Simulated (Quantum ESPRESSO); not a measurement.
# PtS2 (P-3m1): functionals and potentials for phonons, part 2 of 7

Aim: how far do the phonons of PtS2 (P-3m1) hang on the functional and the potentials?

Quantum ESPRESSO 7.5; DFT LDA, scalar-relativistic, plane waves, PseudoDojo norm-conserving pseudopotentials.

So far. Step 2 (A first look): A gap of 0.85 eV opens on this mesh, so the crystal is taken as an insulator; the start stands at 3.4 GPa. Step 4 (Ground state): The cell stands at -0.0060 GPa, close enough for phonons.

### 5. Linear response at Γ

At q = 0 one unit cell holds all displacements; symmetry groups them into irreducible representations that are solved one by one. With smeared occupations no response to a homogeneous field can be asked.

ph.in reads:

```
phonons
&inputph
   prefix = 'x'
   outdir = './tmp'
   fildyn = 'g.dyn'
   tr2_ph = 1.0d-18
   alpha_mix(1) = 0.4
   nmix_ph = 8
/
0.000000000000 0.000000000000 0.000000000000
```

Launch:

```console
> OMP_NUM_THREADS=1 mpirun -n 8 ph.x -nk 8 -in ph.in > ph.out
```

The log of the run:

```text
[banners, grids, parts of the stress and lines that vanish by symmetry left out]
[banner, memory and clock lines left out]
Program PHONON v.7.5

     ./tmp/x.save/

     IMPORTANT: XC functional enforced from input :
     Exchange-correlation= PW
                           (   1   4   0   0   0   0   0)
     Any further DFT definition will be discarded
     Please, verify this is what you really want

     G-vector sticks info

     Reading collected, re-writing distributed wavefunctions in ./tmp/

     Number and degeneracy of irreps per q-point
       N         xq(1)         xq(2)         xq(3)   N irreps
       1   0.000000000   0.000000000   0.000000000       6
        1   2   1   1   2   2

     Calculation of q =    0.0000000   0.0000000   0.0000000

     phonons

     bravais-lattice index     =            0
     lattice parameter (alat)  =       6.7265  a.u.
     unit-cell volume          =     336.8456 (a.u.)^3
     number of atoms/cell      =            3
     number of atomic types    =            2
     kinetic-energy cut-off    =      84.0000  Ry
     charge density cut-off    =     336.0000  Ry
     convergence threshold     =      1.0E-18
     beta                      =       0.4000
     number of iterations used =            8
     Exchange-correlation= PW
                           (   1   4   0   0   0   0   0)

     celldm(1)=    6.72655  celldm(2)=    0.00000  celldm(3)=    0.00000
     celldm(4)=    0.00000  celldm(5)=    0.00000  celldm(6)=    0.00000

     crystal axes: (cart. coord. in units of alat)
               a(1) = (  1.0000  0.0000  0.0000 )
               a(2) = ( -0.5000  0.8660  0.0000 )
               a(3) = (  0.0000  0.0000  1.2780 )

     reciprocal axes: (cart. coord. in units 2 pi/alat)
               b(1) = (  1.0000  0.5774 -0.0000 )
               b(2) = (  0.0000  1.1547  0.0000 )
               b(3) = (  0.0000 -0.0000  0.7825 )

     Atoms inside the unit cell:

     Cartesian axes

     site n.  atom      mass           positions (alat units)
        1  Pt    195.0840   tau(    1) = (    0.00000    0.00000    0.00000  )
        2  S      32.0600   tau(    2) = (   -0.00000    0.57735    0.33327  )
        3  S      32.0600   tau(    3) = (    0.50000    0.28868    0.94471  )

     Computing dynamical matrix for
                    q = (   0.0000000   0.0000000   0.0000000 )

     13 Sym.Ops. (with q -> -q+G )

     G cutoff =  385.0918  (  35001 G-vectors)     FFT grid: ( 40, 40, 54)

     number of k points=   131  Gaussian smearing, width (Ry)=  0.0030

     PseudoPot. # 1 for Pt read from file:
     ./pseudo/Pt.upf
     Pseudo is Norm-conserving + core correction, Zval = 18.0
     Using radial grid of 1340 points,  8 beta functions with:
                l(1) =   0
                l(2) =   0
                l(3) =   1
                l(4) =   1
                l(5) =   2
                l(6) =   2
                l(7) =   3
                l(8) =   3

     PseudoPot. # 2 for S  read from file:
     ./pseudo/S.upf
     Pseudo is Norm-conserving + core correction, Zval =  6.0
     Using radial grid of 1132 points,  6 beta functions with:
                l(1) =   0
                l(2) =   0
                l(3) =   1
                l(4) =   1
                l(5) =   2
                l(6) =   2

     Mode symmetry, D_3d (-3m)  point group:

     Atomic displacements:
     There are    6 irreducible representations

     Representation     1      1 modes -  To be done

     Representation     2      2 modes -  To be done

     Representation     3      1 modes -  To be done

     Representation     4      1 modes -  To be done

     Representation     5      2 modes -  To be done

     Representation     6      2 modes -  To be done

     Alpha used in Ewald sum =   2.8000

     Representation #   1 mode #   1

     Self-consistent Calculation

     Pert. #  1: Fermi energy shift (Ry) =    -2.4232E-01     6.4623E-27

      iter #   1   av.it.:   8.9
      thresh= 1.000E-02 alpha_mix =  0.400 |ddv_scf|^2 =  1.402E-05

     Pert. #  1: Fermi energy shift (Ry) =     2.6055E-01     6.4623E-27

      iter #   2   av.it.:  14.3
      thresh= 3.745E-04 alpha_mix =  0.400 |ddv_scf|^2 =  3.900E-06

     Pert. #  1: Fermi energy shift (Ry) =     2.6745E-03     6.4623E-27

      iter #   3   av.it.:  14.4
      thresh= 1.975E-04 alpha_mix =  0.400 |ddv_scf|^2 =  3.277E-07

     Pert. #  1: Fermi energy shift (Ry) =     5.1773E-02     6.4623E-27

      iter #   4   av.it.:  14.0
      thresh= 5.725E-05 alpha_mix =  0.400 |ddv_scf|^2 =  2.863E-09

     Pert. #  1: Fermi energy shift (Ry) =     4.7465E-02     6.4623E-27

      iter #   5   av.it.:  15.1
      thresh= 5.351E-06 alpha_mix =  0.400 |ddv_scf|^2 =  3.798E-11

     Pert. #  1: Fermi energy shift (Ry) =     4.6699E-02     6.4623E-27

      iter #   6   av.it.:  14.2
      thresh= 6.163E-07 alpha_mix =  0.400 |ddv_scf|^2 =  7.036E-12

     Pert. #  1: Fermi energy shift (Ry) =     4.6284E-02     6.4623E-27

      iter #   7   av.it.:  15.1
      thresh= 2.653E-07 alpha_mix =  0.400 |ddv_scf|^2 =  4.503E-14

     Pert. #  1: Fermi energy shift (Ry) =     4.6324E-02     6.4623E-27

      iter #   8   av.it.:  15.5
      thresh= 2.122E-08 alpha_mix =  0.400 |ddv_scf|^2 =  1.564E-15

     Pert. #  1: Fermi energy shift (Ry) =     4.6328E-02     6.4623E-27

      iter #   9   av.it.:  15.3
      thresh= 3.955E-09 alpha_mix =  0.400 |ddv_scf|^2 =  5.943E-17

     Pert. #  1: Fermi energy shift (Ry) =     4.6329E-02     6.4623E-27

      iter #  10   av.it.:  15.6
      thresh= 7.709E-10 alpha_mix =  0.400 |ddv_scf|^2 =  2.578E-18

     Pert. #  1: Fermi energy shift (Ry) =     4.6329E-02     6.4623E-27

      iter #  11   av.it.:  15.3
      thresh= 1.606E-10 alpha_mix =  0.400 |ddv_scf|^2 =  3.542E-20

     End of self-consistent calculation

     Convergence has been achieved

     Representation #   2 modes #   2   3

     Self-consistent Calculation
      iter #   1   av.it.:   8.3
      thresh= 1.000E-02 alpha_mix =  0.400 |ddv_scf|^2 =  2.301E-07
      iter #   2   av.it.:  15.5
      thresh= 4.796E-05 alpha_mix =  0.400 |ddv_scf|^2 =  1.322E-08
      iter #   3   av.it.:  15.9
      thresh= 1.150E-05 alpha_mix =  0.400 |ddv_scf|^2 =  6.748E-10
[...]
End of self-consistent calculation

     Convergence has been achieved

     Representation #   3 mode #   4

     Self-consistent Calculation
[...]
End of self-consistent calculation

     Convergence has been achieved

     Representation #   4 mode #   5

     Self-consistent Calculation
[...]
End of self-consistent calculation

     Convergence has been achieved

     Representation #   5 modes #   6   7

     Self-consistent Calculation
[...]
End of self-consistent calculation

     Convergence has been achieved

     Representation #   6 modes #   8   9

     Self-consistent Calculation
[...]
iter #   4   av.it.:  16.7
      thresh= 6.652E-06 alpha_mix =  0.400 |ddv_scf|^2 =  2.752E-10
      iter #   5   av.it.:  16.8
      thresh= 1.659E-06 alpha_mix =  0.400 |ddv_scf|^2 =  3.889E-12
      iter #   6   av.it.:  16.5
      thresh= 1.972E-07 alpha_mix =  0.400 |ddv_scf|^2 =  4.575E-13
      iter #   7   av.it.:  17.2
      thresh= 6.764E-08 alpha_mix =  0.400 |ddv_scf|^2 =  2.031E-15
      iter #   8   av.it.:  17.1
      thresh= 4.506E-09 alpha_mix =  0.400 |ddv_scf|^2 =  4.639E-17
      iter #   9   av.it.:  15.7
      thresh= 6.811E-10 alpha_mix =  0.400 |ddv_scf|^2 =  7.749E-18
      iter #  10   av.it.:  16.9
      thresh= 2.784E-10 alpha_mix =  0.400 |ddv_scf|^2 =  8.557E-20

     End of self-consistent calculation

     Convergence has been achieved

     Number of q in the star =    1
     List of q in the star:
          1   0.000000000   0.000000000   0.000000000

     Diagonalizing the dynamical matrix

     q = (    0.000000000   0.000000000   0.000000000 )

 **************************************************************************
     freq (    1) =       0.021320 [THz] =       0.711172 [cm-1]
     freq (    2) =       0.033411 [THz] =       1.114464 [cm-1]
     freq (    3) =       0.033411 [THz] =       1.114464 [cm-1]
     freq (    4) =       8.981686 [THz] =     299.596804 [cm-1]
     freq (    5) =       8.981686 [THz] =     299.596805 [cm-1]
     freq (    6) =       9.338036 [THz] =     311.483348 [cm-1]
     freq (    7) =       9.338036 [THz] =     311.483348 [cm-1]
     freq (    8) =       9.744548 [THz] =     325.043145 [cm-1]
     freq (    9) =      10.090472 [THz] =     336.581907 [cm-1]
 **************************************************************************

     Mode symmetry, D_3d (-3m)  point group:

     freq (   1-   1) =          0.7  [cm-1]   --> A_2u L_2'       I
     freq (   2-   3) =          1.1  [cm-1]   --> E_u  L_3'       I
     freq (   4-   5) =        299.6  [cm-1]   --> E_g  L_3        R
     freq (   6-   7) =        311.5  [cm-1]   --> E_u  L_3'       I
     freq (   8-   8) =        325.0  [cm-1]   --> A_2u L_2'       I
     freq (   9-   9) =        336.6  [cm-1]   --> A_1g L_1        R
```

The job ended after 14 min (8 MPI ranks of Arm Neoverse V1, shared host; 1.9 h of CPU time).

Read from the output:

| Property | Result |
| --- | --- |
| largest acoustic frequency at the zone centre before the sum rule | 1.11 cm⁻¹ |
| highest optical zone-centre mode (no LO-TO term) | 336.6 cm⁻¹ |
| lowest optical zone-centre mode | 299.6 cm⁻¹ |

The acoustic modes at Γ come out as far as 1.1 cm⁻¹ from zero, where they should vanish, a small numerical error.

### 6. Modes with the sum rule

A rigid shift of the crystal must cost nothing, but grids and finite bases break this; the acoustic sum rule is imposed before the matrix is diagonalised again.

dynmat.in reads:

```
&input
   fildyn = 'g.dyn'
   asr = 'crystal'
   fileig = 'dynmat.eig'
/
```

Launch:

```console
> dynmat.x -in dynmat.in > dynmat.out
```

The log of the run:

```text
[banner, memory and clock lines left out]
Program DYNMAT v.7.5

     Reading Dynamical Matrix from file g.dyn
     ...Force constants read
     ...epsilon and Z* not read (not found on file)
     Acoustic Sum Rule: || Z*(ASR) - Z*(orig)|| =    0.000000E+00
     Acoustic Sum Rule: ||dyn(ASR) - dyn(orig)||=    1.838093E-05
     A direction for q was not specified:TO-LO splitting will be absent

     Polarizability (A^3 units)
     multiply by 1.000000 for Clausius-Mossotti correction
         0.000000    0.000000    0.000000
         0.000000    0.000000    0.000000
         0.000000    0.000000    0.000000

     IR activities are in (D/A)^2/amu units

# mode   [cm-1]    [THz]      IR
    1     -0.00   -0.0000    0.0000
    2     -0.00   -0.0000    0.0000
    3     -0.00   -0.0000    0.0000
    4    299.60    8.9817    0.0000
    5    299.60    8.9817    0.0000
    6    311.48    9.3381    0.0000
    7    311.48    9.3381    0.0000
    8    325.04    9.7446    0.0000
    9    336.58   10.0905    0.0000

[end of the log left out, with the tail of the file of modes that dynmat.x writes under the same name]
```

The job ended after 0.47 s (1 thread).

Unit eigenvectors of the mass-weighted matrix after the sum rule; no LO-TO term. Modes at Γ, with each element's share of the kinetic energy:

```csv
mode,frequency (cm⁻¹),symmetry,Pt %,S %
1,0.0,acoustic,75,25
2,0.0,acoustic,75,25
3,0.0,acoustic,75,25
4,299.6,Eg,0,100
5,299.6,Eg,0,100
6,311.5,Eu,25,75
7,311.5,Eu,25,75
8,325.0,A2u,25,75
9,336.6,A1g,0,100
```

Displacements in mode 4 (299.6 cm⁻¹), the largest set to 1:
```
Pt1  0.00  0.00  0.00
S2   1.00  0.72  0.00
S3  -1.00 -0.72  0.00
```

Displacements in mode 9 (336.6 cm⁻¹), the largest set to 1:
```
Pt1  0.00  0.00  0.00
S2   0.00  0.00  1.00
S3   0.00  0.00 -1.00
```

The rule moves no optical mode by more than 0.1 cm⁻¹.

### 7. Relaxing the cell and atoms, PBEsol, PseudoDojo NC

Each level has its own equilibrium cell, and frequencies belong to that cell.

The potential files change with the level, under the same file names as before.

This step: DFT PBEsol, scalar-relativistic, plane waves, PseudoDojo norm-conserving pseudopotentials (Quantum ESPRESSO 7.5).

relax.in reads:

```
&control
   calculation = 'vc-relax'
   prefix = 'x'
   outdir = './tmp'
   pseudo_dir = './pseudo'
   tprnfor = .true.
   tstress = .true.
   forc_conv_thr = 2.0d-05
   etot_conv_thr = 1.0d-07
   nstep = 40
/
&system
   ibrav = 0
   nat = 3
   ntyp = 2
   ecutwfc = 101
   occupations = 'smearing'
   smearing = 'mv'
   degauss = 0.02
/
&electrons
   conv_thr = 1.0d-11
   mixing_beta = 0.7
   electron_maxstep = 100
/
&ions
/
&cell
   press_conv_thr = 0.2
/
ATOMIC_SPECIES
 Pt    195.0840  Pt.upf
 S      32.0600  S.upf
CELL_PARAMETERS angstrom
     3.559536824    0.000000000    0.000000000
    -1.779768412    3.082649316    0.000000000
     0.000000000    0.000000000    4.549007616
ATOMIC_POSITIONS crystal
 Pt     0.000000000   0.000000000   0.000000000
 S      0.333333333   0.666666667   0.260779241
 S      0.666666667   0.333333333   0.739220759
K_POINTS automatic
 9 9 6 0 0 0
```

Launch:

```console
> OMP_NUM_THREADS=1 mpirun -n 8 pw.x -nk 8 -in relax.in > relax.out
```

The log of the run:

```text
[banners, grids, parts of the stress and lines that vanish by symmetry left out]
[banner, memory and clock lines left out]
Program PWSCF v.7.5

[...]
kinetic-energy cutoff     =     101.0000  Ry
     charge density cutoff     =     404.0000  Ry
     scf convergence threshold =      1.0E-11
[...]
energy convergence thresh.=      1.0E-07
     force convergence thresh. =      2.0E-05
     press convergence thresh. =      2.0E-01
     Exchange-correlation= PBESOL
                           (   1   4  10   8   0   0   0)
[...]
12 Sym. Ops., with inversion, found
[...]
number of k points=    62  Marzari-Vanderbilt smearing, width (Ry)=  0.0200
[...]
End of self-consistent calculation
[...]
the Fermi energy is    13.0428 ev
!    total energy              =    -305.27308804 Ry
[...]
Exchange-correlation= PBESOL
                           (   1   4  10   8   0   0   0)
[...]
12 Sym. Ops., with inversion, found
[...]
number of k points=    62  Marzari-Vanderbilt smearing, width (Ry)=  0.0200
[...]
c_bands:  1 eigenvalues not converged
     c_bands:  1 eigenvalues not converged
[...]
End of self-consistent calculation
[...]
the Fermi energy is    12.1033 ev
!    total energy              =    -305.27404440 Ry
[...]
convergence has been achieved in  12 iterations
[...]
atom    1 type  1   force =     0.00000000    0.00000000    0.00000000
     atom    2 type  2   force =    -0.00000000    0.00000000   -0.00000514
     atom    3 type  2   force =     0.00000000    0.00000000    0.00000514
     Total force =     0.000007     Total SCF correction =     0.000001
[...]
total   stress  (Ry/bohr**3)                   (kbar)     P=       -0.01
[...]
XML data file, charge density, pseudopotentials, collected wavefunctions
```

It took 3.7 min on 8 MPI ranks; 30 min of CPU time.

Step by step:

| step | energy less that of the first step (eV) | largest force (eV/Å) | volume (Å³) |
| --- | --- | --- | --- |
| 1 | 0.0000 | 0.1427 | 49.92 |
| 2 | -0.0076 | 0.0791 | 50.67 |
| 3 | -0.0080 | 0.0775 | 50.75 |
| 4 | -0.0086 | 0.0697 | 50.85 |
| 5 | -0.0094 | 0.0553 | 50.98 |
| 6 | -0.0103 | 0.0358 | 51.17 |
| 7 | -0.0114 | 0.0116 | 51.43 |
| 8 | -0.0122 | 0.0155 | 51.81 |
| 9 | -0.0126 | 0.0278 | 52.12 |
| 10 | -0.0127 | 0.0235 | 52.24 |
| 11 | -0.0128 | 0.0103 | 52.31 |
| 12 | -0.0128 | 0.0021 | 52.28 |
| 13 | -0.0128 | 0.0003 | 52.24 |
| 14 | -0.0128 | 0.0001 | 52.23 |
| 15 | -0.0130 | 0.0001 | 52.23 |

```
conventional cell, symmetrised  before  after  change
                         a (Å)   3.560  3.573  +0.4 %
                         b (Å)   3.560  3.573  +0.4 %
                         c (Å)   4.549  4.725  +3.9 %
              volume (Å³/atom)   16.64  17.41  +4.6 %
```

The atoms that moved most (Å, as changes of fractional coordinates times the final cell):

| atom | dx | dy | dz | length |
| --- | --- | --- | --- | --- |
| S2 | 0.000 | 0.000 | -0.037 | 0.037 |
| S3 | 0.000 | 0.000 | 0.037 | 0.037 |

Final coordinates:

```
CELL_PARAMETERS angstrom
3.57257 0.00000 0.00000
-1.78629 3.09394 0.00000
0.00000 0.00000 4.72531
ATOMIC_POSITIONS crystal
Pt 0.00000 0.00000 0.00000
S 0.33333 0.66667 0.25294
S 0.66667 0.33333 0.74706
```

This step gave:

- volume per atom: 17.41 Å³
- pressure: -3.33e-4 GPa

The volume changes by +4.6 % from the cell with which this run began.

### 8. Ground state, PBEsol, PseudoDojo NC

scf.in reads:

```
&control
   calculation = 'scf'
   prefix = 'x'
   outdir = './tmp'
   pseudo_dir = './pseudo'
   tprnfor = .true.
   tstress = .true.
/
&system
   ibrav = 0
   nat = 3
   ntyp = 2
   ecutwfc = 84.0
   occupations = 'smearing'
   smearing = 'mv'
   degauss = 0.02
/
&electrons
   conv_thr = 1.0d-12
   mixing_beta = 0.7
   electron_maxstep = 100
/
ATOMIC_SPECIES
 Pt    195.0840  Pt.upf
 S      32.0600  S.upf
CELL_PARAMETERS angstrom
     3.572571365    0.000000000    0.000000000
    -1.786285682    3.093937559    0.000000000
     0.000000000    0.000000000    4.725310264
ATOMIC_POSITIONS crystal
 Pt     0.000000000   0.000000000   0.000000000
 S      0.333333333   0.666666667   0.252938172
 S      0.666666667   0.333333333   0.747061828
K_POINTS automatic
 9 9 6 0 0 0
```

Launch:

```console
> OMP_NUM_THREADS=1 mpirun -n 8 pw.x -nk 8 -in scf.in > scf.out
```

The log of the run:

```text
[banners, grids, parts of the stress and lines that vanish by symmetry left out]
[banner, memory and clock lines left out]
Program PWSCF v.7.5

[...]
kinetic-energy cutoff     =      84.0000  Ry
     charge density cutoff     =     336.0000  Ry
     scf convergence threshold =      1.0E-12
[...]
Exchange-correlation= PBESOL
                           (   1   4  10   8   0   0   0)
[...]
12 Sym. Ops., with inversion, found
[...]
number of k points=    62  Marzari-Vanderbilt smearing, width (Ry)=  0.0200
[...]
End of self-consistent calculation
[...]
the Fermi energy is    12.1033 ev
!    total energy              =    -305.27398966 Ry
[...]
convergence has been achieved in  12 iterations
[...]
atom    1 type  1   force =    -0.00000000    0.00000000    0.00000000
     atom    2 type  2   force =    -0.00000000   -0.00000000   -0.00000213
     atom    3 type  2   force =     0.00000000   -0.00000000    0.00000213
     Total force =     0.000003     Total SCF correction =     0.000002
[...]
total   stress  (Ry/bohr**3)                   (kbar)     P=       -0.03
[...]
XML data file, charge density, pseudopotentials, collected wavefunctions
```

Run time: 17 s. Hardware: 8 MPI ranks.

This step gave:

- pressure: -0.002667 GPa

### 9. Zone-centre response, PBEsol, PseudoDojo NC

It starts from a fresh copy of the ground state of step 8.

ph.in is that of step 5.

Launch:

```console
> OMP_NUM_THREADS=1 mpirun -n 8 ph.x -nk 8 -in ph.in > ph.out
```

The log of the run:

```text
[banners, grids, parts of the stress and lines that vanish by symmetry left out]
[banner, memory and clock lines left out]
Program PHONON v.7.5

[...]
Exchange-correlation= PBESOL
                           (   1   4  10   8   0   0   0)
[...]
kinetic-energy cut-off    =      84.0000  Ry
     charge density cut-off    =     336.0000  Ry
     convergence threshold     =      1.0E-18
[...]
Exchange-correlation= PBESOL
                           (   1   4  10   8   0   0   0)
[...]
q = (   0.0000000   0.0000000   0.0000000 )
     13 Sym.Ops. (with q -> -q+G )
     G cutoff =  387.9173  (  36689 G-vectors)     FFT grid: ( 40, 40, 54)
     number of k points=    62  Marzari-Vanderbilt smearing, width (Ry)=  0.0200
[...]
Mode symmetry, D_3d (-3m)  point group:
[...]
Representation #   1 mode #   1
[...]
End of self-consistent calculation
     Convergence has been achieved
     Representation #   2 modes #   2   3
[...]
Convergence has been achieved
     Representation #   6 modes #   8   9
[...]
End of self-consistent calculation
     Convergence has been achieved
[...]
q = (    0.000000000   0.000000000   0.000000000 )
[...]
freq (    1) =      -0.165554 [THz] =      -5.522303 [cm-1]
     freq (    2) =      -0.161534 [THz] =      -5.388202 [cm-1]
     freq (    3) =      -0.161534 [THz] =      -5.388202 [cm-1]
     freq (    4) =       8.942812 [THz] =     298.300114 [cm-1]
     freq (    5) =       8.942812 [THz] =     298.300114 [cm-1]
     freq (    6) =       9.220657 [THz] =     307.568016 [cm-1]
     freq (    7) =       9.220657 [THz] =     307.568016 [cm-1]
     freq (    8) =       9.649932 [THz] =     321.887075 [cm-1]
     freq (    9) =       9.854098 [THz] =     328.697328 [cm-1]
[...]
Mode symmetry, D_3d (-3m)  point group:
     freq (   1-   1) =         -5.5  [cm-1]   --> A_2u L_2'       I
     freq (   2-   3) =         -5.4  [cm-1]   --> E_u  L_3'       I
     freq (   4-   5) =        298.3  [cm-1]   --> E_g  L_3        R
     freq (   6-   7) =        307.6  [cm-1]   --> E_u  L_3'       I
     freq (   8-   8) =        321.9  [cm-1]   --> A_2u L_2'       I
     freq (   9-   9) =        328.7  [cm-1]   --> A_1g L_1        R
```

The job ended after 6.8 min (8 MPI ranks; 55 min of CPU time).

This step gave:

```
largest acoustic frequency at the zone centre before the sum rule : -5.52 cm⁻¹
highest optical zone-centre mode (no LO-TO term)                  : 328.7 cm⁻¹
lowest optical zone-centre mode                                   : 298.3 cm⁻¹
```

The acoustic modes at Γ come out as far as 5.5 cm⁻¹ from zero, where they should vanish, a small numerical error.

(Continued in part 3 of 7.)

[Host names and launcher messages were left out of these logs when they were recorded.]

[Logs are printed without paths, hosts, clocks, repeated set-up lines and the standing remarks that a program may print on its own settings, such as how far it seeks lower states.]

[Hosts, paths, dates, database ids (printed as entryN), source tags and the programs' standing remarks are cut or masked in the printed files.]
